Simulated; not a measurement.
# Calculated records

```
Y (hcp) as a reference phase
1.0
     3.65692    0.00000    0.00000
    -1.82846    3.16698    0.00000
     0.00000    0.00000    5.68691
Y
2
Direct
  0.33333 0.66667 0.25000
  0.66667 0.33333 0.75000
# method: plane-wave PAW DFT, PBE; relaxation of a reference phase for chemical potentials; PAW set soft_1
# program: unnamed code
# settings: cutoff 420 eV, 12×12×7 k-mesh, smearing width 0.05 eV, PAW set soft 1
# cost: 1 run, 9.2 s in all on 2 threads of Arm Neoverse V2, shared host (the runs of this entry)
# volume per atom, start and end: 33.01 and 32.93 Å³
# cell vectors at the end, lengths: 3.657, 3.657, 5.687 Å
```

[Logs are printed without paths, hosts, clocks, repeated set-up lines and the standing remarks that a program may print on its own settings, such as how far it seeks lower states.]

[Hosts, paths, dates, database ids (printed as entryN), source tags and the programs' standing remarks are cut or masked in the printed files.]
